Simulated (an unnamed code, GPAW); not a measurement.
**Accuracy in the optics of Ga2SeO (model structure)**

Settings are changed, step by step, from a base run on Ga2SeO (model structure). The structure is a model built here, which may or may not match a known phase. The cell is first relaxed with the unnamed code.

Program: GPAW 26.7.0. Level of theory: DFT, PBE, plane-wave PAW (GPAW data sets), scalar-relativistic, RPA, optical limit. Results are calculated unless marked as measured.

## Step 1: The structure

The cell holds 4 atoms: 1 Se, 2 Ga and 1 O. Its edges and angles: a = 3.448 Å, b = 3.448 Å, c = 32.521 Å, α = 90.0°, β = 90.0°, γ = 120.0°. All S replaced by O in a single layer of Ga2SeS. Vacuum lies along c. The height across the vacuum is the one that the program set for its solve, not the one typed.

## Step 2: Relaxation

Spectra hang on bond lengths, so the cell is first brought to its minimum.

This step: DFT, PBE, plane-wave PAW, default files, scalar-relativistic, relaxation (unnamed code).

The input, input.yaml:

```yaml
crystal:
  lattice:
    - [3.4482511101, 2.9e-09, 0.0]
    - [-1.7241255575, 2.9862730585, 0.0]
    - [0.0, 0.0, 20.71316188]
  atoms:
    - { symbol: Se, position: [0.0, 0.0, 0.39474257] }
    - { symbol: Ga, position: [0.6666666667, 0.3333333333, 0.55916283] }
    - { symbol: Ga, position: [0.6666666667, 0.3333333333, 0.44870689] }
    - { symbol: O, position: [0.0, 0.0, 0.60525743] }
  periodic: [true, true, false]
kpoints:
  mp_grid: { grid: [8, 8, 1] }
scf:
  occupations: { method: fermi_dirac, width: 0.05 }
hamiltonian:
  xc: pbe
output:
  forces: true
  stress: true
  write_density: true
  write_potential: true
  elf: true
  volumetric_format: npy
relax:
  f_tol: 0.02
  max_steps: 50
  cell: {}
```

Command:

```console
dft run input.yaml --threads 1 --pin off --max-ram 4096MiB --backend cpu --events-out ev --progress --plain --runs-dir out
```

Numbers of over 12 decimals in the logs are rounded to 6 here.

What it wrote:

```text
[...]
cell:  # Å, volume = 337.7101 Å³
    - [3.462787, 2.8765830230139804e-9, 0]
    - [-1.731393, 2.998861, 0]
    - [0, 0, 32.520857]
  atoms:
    - { symbol: Se, position: [2.312964634590123e-17, -1.2993890019905893e-17, 0.246839] }
    - { symbol: Ga, position: [0.666667, 0.333333, 0.364141] }
    - { symbol: Ga, position: [0.666667, 0.333333, 0.287658] }
    - { symbol: O, position: [2.312964634566432e-17, -1.2499912074869272e-17, 0.380213] }
[key lines of the parts left out:]
SCF converged after 9 iterations
Free energy (F): -13603.293144 eV
Fermi energy:    -4.781695 eV
P = ½ c Tr σ = 0.0342 N/m
```

It took 45 s on 1 thread of Arm Neoverse V2, shared host; peak memory 0.51 GiB.

With the open boundary the program solves in a cell lengthened to 32.5 Å along the normal; volumes below are of that cell.

Step by step:

```
step  energy less that of the first step (eV)  largest force component (eV/Å)  volume (Å³)
   1                                   0.0000                          4.4941       334.88
   2                                  -0.9689                          0.8674       340.97
   3                                  -1.0079                          0.1739       337.05
   4                                  -1.0095                          0.0294       337.45
   5                                  -1.0095                          0.0017       337.71
  6*                                  -1.0103                          0.0017       337.71
```

Relaxation steps marked * repeat the geometry before them on a plane-wave basis chosen anew for their cell, so energy and pressure can jump there.

Forces are held to the 6 operations that the run works with; a distortion that breaks them can't arise in this run.

```
cell as run  before  after  change
      a (Å)   3.448  3.463  +0.4 %
      b (Å)   3.448  3.463  +0.4 %
```

The atoms that moved most (Å, along periodic axes as changes of fractional coordinates times the final cell, across vacuum about the mean position):

```
atom     dx     dy      dz  length
 Ga2  0.000  0.000   0.260   0.260
  O4  0.000  0.000  -0.172   0.172
 Se1  0.000  0.000  -0.149   0.149
 Ga3  0.000  0.000   0.061   0.061
```

The relaxed structure:

```cif
data_structure
_symmetry_space_group_name_H-M 'P 1'
_symmetry_Int_Tables_number 1
_cell_length_a 3.4628
_cell_length_b 3.4628
_cell_length_c 32.5209
_cell_angle_alpha 90.000
_cell_angle_beta 90.000
_cell_angle_gamma 120.000
_cell_volume 337.71
loop_
_atom_site_label
_atom_site_type_symbol
_atom_site_fract_x
_atom_site_fract_y
_atom_site_fract_z
_atom_site_occupancy
Se1 Se 0.00000 0.00000 0.24684 1
Ga2 Ga 0.66667 0.33333 0.36414 1
Ga3 Ga 0.66667 0.33333 0.28766 1
O4 O 0.00000 0.00000 0.38021 1
```

The relaxation ends with a largest force component of 0.0017 eV/Å.

## Step 3: Ground state

First the ground state: is it a metal or has it a gap?

This step: DFT, PBE, plane-wave PAW (GPAW data sets), scalar-relativistic, ground state (GPAW 26.7.0).

The cell differs from the one that the last finished run ended in (c 32.521 → 20.713 Å).

The input, gs.py:

```python
from ase import Atoms
from ase.dft.bandgap import bandgap
from gpaw import GPAW, PW, FermiDirac

atoms = Atoms(['Se', 'Ga', 'Ga', 'O'],
              cell=[[3.462786737600, 0.000000002893, 0.000000000000],
                    [-1.731393371306, 2.998861281203, 0.000000000000],
                    [0.000000000000, 0.000000000000, 20.713161880000]],
              scaled_positions=[[0.000000000000, 1.000000000000, 0.395298104600],
                                [0.666666666667, 0.333333333333, 0.579468193600],
                                [0.666666666667, 0.333333333333, 0.459385556700],
                                [0.000000000000, 1.000000000000, 0.604701895400]],
              pbc=[True, True, False])
atoms.calc = GPAW(mode=PW(400), xc='PBE', kpts={'size': (7, 7, 1), 'gamma': True},
                  occupations=FermiDirac(0.05), maxiter=150, txt='gs.txt')
print('energy (eV)', atoms.get_potential_energy())
print('Fermi level (eV)', atoms.calc.get_fermi_level())
print('valence electrons', atoms.calc.get_number_of_electrons())
print('gap (eV)', bandgap(atoms.calc, output=None)[0])
print('direct gap (eV)', bandgap(atoms.calc, direct=True, output=None)[0])
atoms.calc.write('gs.gpw')
```

Command:

```console
OMP_NUM_THREADS=1 python gs.py
```

What it wrote:

```text
__  _  _
 | _ |_)|_||  |
 |__||  | ||/\| - 26.7.0

Versions:
  Python: 3.12.14
  ASE:    3.29.0
  Numpy:  2.5.5
  Scipy:  1.18.1
  Libxc:  7.0.0

Input parameters:
  mode=PW(ecut=400.0),
  kpts=MonkhorstPack(size=(7, 7, 1), gamma=True),
  maxiter=150,
  occupations=Occupations(name='fermi-dirac', width=0.05, fixmagmom=False),
  xc=XC(name='PBE')

Diagonalizing LCAO Hamiltonian
Converting LCAO to pw mode

        O

[...]
|          2 |        -8.603 |     2.000 |
[...]
|         13 |         3.801 |     0.000 |
|         14 |         4.353 |     0.000 |

Gap: 0.384 eV
Transition (v -> c):
  (s=0, k=0, n=8, [0.00, 0.00, 0.00]) -> (s=0, k=0, n=9, [0.00, 0.00, 0.00])
No difference between direct/indirect transitions
vacuum-level: 3.478  # V

--- standard output ---
energy (eV) -15.929888
Fermi level (eV) -1.348936
valence electrons 18.0
gap (eV) 0.383947
direct gap (eV) 0.383947
[key lines of the parts left out:]
Converged in 11 steps
Free energy:     -15.930183
dipole moment: (-7.809461, -21.565744, 0.003185)  # |e|*Ang
```

Read-outs, printed or worked out from the files:

| Quantity | Value |
| --- | --- |
| energy | -15.93 eV |
| Fermi energy | -1.349 eV |
| gap on the k-mesh | 0.3839 eV |
| direct gap on the mesh | 0.3839 eV |
| electrons | 18 |

There is a gap, 0.38 eV on this mesh (points off the mesh can give less), so no carriers' term is needed.

## Step 4: Bands for the response

At the fixed density, many empty bands are solved on the mesh of the response, since the spectrum sums over them.

This step: DFT, PBE, plane-wave PAW (GPAW data sets), scalar-relativistic, bands at fixed density (GPAW 26.7.0).

The input, nscf.py:

```python
from ase.dft.bandgap import bandgap
from gpaw import GPAW, FermiDirac

calc = GPAW('gs.gpw').fixed_density(kpts={'size': (24, 24, 1), 'gamma': True}, nbands=56, convergence={'bands': 50},
                                    occupations=FermiDirac(0.001), txt='nscf.txt')
print('gap (eV)', bandgap(calc, output=None)[0])
print('direct gap (eV)', bandgap(calc, direct=True, output=None)[0])
print('top band over the Fermi level (eV)', min(calc.get_eigenvalues(kpt=k)[49] for k in range(len(calc.get_ibz_k_points()))) - calc.get_fermi_level())
calc.write('full.gpw', mode='all')
```

Command:

```console
OMP_NUM_THREADS=1 python nscf.py
```

What it wrote:

```text
Diagonalizing LCAO Hamiltonian
Converting LCAO to pw mode
convergence criteria:
- Maximum integral of absolute [eigenst]ate change: 4e-08 eV^2 / valence electron
maximum number of iterations: 150

SCF iterations
|iter     |      energy | eigst |  dens |
|iter:   1||             | +3.59 |       |
|iter:   2||             | +2.22 |       |
|iter:   3||             | +1.18 |       |
[...]
|iter:  15||             | -6.91 |       |
|iter:  16||             | -7.19 |       |
|iter:  17||             | -7.48c|       |
SCF steps: 17
  __  _  _
 | _ |_)|_||  |
 |__||  | ||/\| - 26.7.0

Versions:
  Python: 3.12.14
  ASE:    3.29.0
  Numpy:  2.5.5
  Scipy:  1.18.1
  Libxc:  7.0.0

Input parameters:
  mode=PW(ecut=400.0),
  convergence={'bands': 50},
  gpts=array([16, 16, 96]),
  kpts=MonkhorstPack(size=(24, 24, 1), gamma=True),
  maxiter=150,
  nbands=56,
  occupations=Occupations(name='fermi-dirac', width=0.001, fixmagmom=False),
  parallel={},
  xc=XC(name='PBE')

--- standard output ---
gap (eV) 0.383947
direct gap (eV) 0.383947
top band over the Fermi level (eV) 18.993489
```

## Step 5: Dielectric function, RPA

Local fields let the induced charge screen the field inside the cell, which as a rule lowers ε, most along directions where the density is uneven.

This step: DFT, PBE, plane-wave PAW (GPAW data sets), scalar-relativistic, RPA, optical limit (GPAW 26.7.0).

The input, df.py:

```python
from gpaw.response.df import DielectricFunction

df = DielectricFunction('full.gpw', frequencies={'type': 'nonlinear', 'domega0': 0.03, 'omega2': 8},
                        ecut=50,
                        eta=0.05,
                        nbands=50,
                        truncation='2D',
                        txt='df.txt')
for direction in ['x', 'z']:
    df.get_polarizability(xc='RPA', direction=direction, filename=f'df_{direction}.csv')
```

Command:

```console
OMP_NUM_THREADS=1 python df.py
```

What it wrote:

```text
Using integrator: PointIntegrator
NonLinearFrequencyDescriptor(from 0.000 to 40.525 eV, 437 points)
Nonperiodic BCs:  [False False  True]
Using integrator: PointIntegrator
NonLinearFrequencyDescriptor(from 0.000 to 40.525 eV, 437 points)
Nonperiodic BCs:  [False False  True]

Calculating chi0 body with:
    Ground state adapter containing:
    Number of spins: 1
    Number of kpoints: 576
    Number of irreducible kpoints: 61
    Number of completely occupied states: 9
    Number of partially occupied states: 9

    Linear response parametrization:
    q_c: [0.0, 0.0, 0.0]
[...]
Calculating chi0 optical extensions with:
    Ground state adapter containing:
    Number of spins: 1
    Number of kpoints: 576
    Number of irreducible kpoints: 61
    Number of completely occupied states: 9
    Number of partially occupied states: 9

    Linear response parametrization:
    Number of frequency points: 437
    Planewave cutoff: 50.0
    Number of bands: 50
    Number of planewaves: 137
    Broadening (eta): 0.05
Integrating chi0 head and wings.

Symmetries of q_c:
    Direct symmetries (Uq -> q): 6
    Indirect symmetries (TUq -> q): 6
In total 12 allowed symmetries.

61 groups of equivalent kpoints. 89.409722% reduction.

Integral kind: spectral function wings
```

Read-outs, printed or worked out from the files:

```
static polarisability along x : 4.774 Å
```

The absorbance of the free sheet, E ∥ x has structure finer than the step of the table below, so its rows give means over 0.5 eV, whole bins alone (the curve runs from 0 to 19.0 eV). Peaks (eV: height): 2.78: 7.08, 4.56: 19.0, 5.17: 13.0, 5.71: 20.6, 6.71: 17.5, 7.21: 16.4, 8.33: 11.0.

Sum at mesh points, not converged in k; values under the direct gap are tails of Lorentzian lines. Absorbance of the free sheet, E ∥ x against photon energy; means over each step:

```
photon energy (eV)  absorbance of the free sheet, E ∥ x (%)
               0.5                                    0.408
               1.0                                    0.233
               1.5                                    0.192
               2.0                                    0.443
               2.5                                     3.47
               3.0                                     5.96
               3.5                                     3.94
               4.0                                     9.12
               4.5                                     16.9
               5.0                                     11.3
               5.5                                     13.9
               6.0                                     15.7
               6.5                                     14.7
               7.0                                     14.3
               7.5                                     13.9
               8.0                                     10.0
               8.5                                     9.85
               9.0                                     8.51
               9.5                                     7.40
              10.0                                     7.22
              10.5                                     7.57
              11.0                                     6.40
              11.5                                     6.92
              12.0                                     6.45
              12.5                                     5.99
              13.0                                     4.69
              13.5                                     4.83
              14.0                                     3.77
              14.5                                     3.49
              15.0                                     3.30
              15.5                                     3.05
              16.0                                     2.86
              16.5                                     2.74
              17.0                                     2.85
              17.5                                     2.63
              18.0                                     2.63
              18.5                                     2.30
```

## Step 6: Fewer bands

The geometry of step 5 again, with the band count changed.

How many empty bands does the window need?

df.py, as its differences from that of step 5:

```diff
@@ -5,6 +5,6 @@
                         eta=0.05,
-                        nbands=50,
+                        nbands=22,
                         truncation='2D',
                         txt='df.txt')
-for direction in ['x', 'z']:
+for direction in ['x']:
     df.get_polarizability(xc='RPA', direction=direction, filename=f'df_{direction}.csv')
```

Command:

```console
OMP_NUM_THREADS=1 python df.py
```

What it wrote:

```text
Using integrator: PointIntegrator
NonLinearFrequencyDescriptor(from 0.000 to 29.487 eV, 390 points)
Nonperiodic BCs:  [False False  True]
Using integrator: PointIntegrator
NonLinearFrequencyDescriptor(from 0.000 to 29.487 eV, 390 points)
Nonperiodic BCs:  [False False  True]

Calculating chi0 body with:
    Ground state adapter containing:
    Number of spins: 1
    Number of kpoints: 576
    Number of irreducible kpoints: 61
    Number of completely occupied states: 9
    Number of partially occupied states: 9

    Linear response parametrization:
    q_c: [0.0, 0.0, 0.0]
[...]
Calculating chi0 optical extensions with:
    Ground state adapter containing:
    Number of spins: 1
    Number of kpoints: 576
    Number of irreducible kpoints: 61
    Number of completely occupied states: 9
    Number of partially occupied states: 9

    Linear response parametrization:
    Number of frequency points: 390
    Planewave cutoff: 50.0
    Number of bands: 22
    Number of planewaves: 137
    Broadening (eta): 0.05
Integrating chi0 head and wings.

Symmetries of q_c:
    Direct symmetries (Uq -> q): 6
    Indirect symmetries (TUq -> q): 6
In total 12 allowed symmetries.

61 groups of equivalent kpoints. 89.409722% reduction.

Integral kind: spectral function wings
```

Numbers from this step:

| Item | Value |
| --- | --- |
| static polarisability along x | 4.726 Å |

The runs together. Table of absorbance of the free sheet by photon energy; read off at these points:

```
photon energy (eV)  base run (%)  fewer bands (%)
              0.00             0                0
              0.50         0.673            0.672
              1.00         0.293            0.293
              1.50         0.274            0.275
              2.00         0.441            0.441
              2.50          3.14             3.13
              2.78          7.07             7.03
              3.00          6.04             6.02
              3.50          3.66             3.64
              4.00          7.26             7.25
              4.38          18.2             18.1
              4.50          17.3             17.2
              4.56          19.0             18.9
              5.00          10.2             10.2
              5.50          11.7             11.5
              5.71          20.5                -
              6.00          17.5                -
              6.50          15.1                -
              6.71          17.5                -
              7.00          11.4                -
              7.21          16.4                -
              7.50          14.3                -
              8.00          10.1                -
              8.50          10.2                -
              9.00          7.99                -
              9.50          7.15                -
             10.00          7.42                -
             10.50          7.85                -
             11.00          6.24                -
             11.50          6.79                -
             12.00          6.47                -
             12.50          6.07                -
             13.00          4.82                -
             13.50          5.14                -
             14.00          3.84                -
             14.50          3.59                -
             15.00          3.31                -
             15.50          3.03                -
             16.00          2.83                -
             16.50          2.71                -
             17.00          3.03                -
             17.50          2.58                -
             18.00          2.58                -
             18.50          2.25                -
```

The static polarisability goes from 4.77 to 4.73 Å.

[end of part 1 of 2]

[Machine, clock and banner lines and Python warnings are left out of the logs.]

[Logs are printed without paths, hosts, clocks, repeated set-up lines and the standing remarks that a program may print on its own settings, such as how far it seeks lower states.]

[Hosts, paths, dates, database ids (printed as entryN), source tags and the programs' standing remarks are cut or masked in the printed files.]
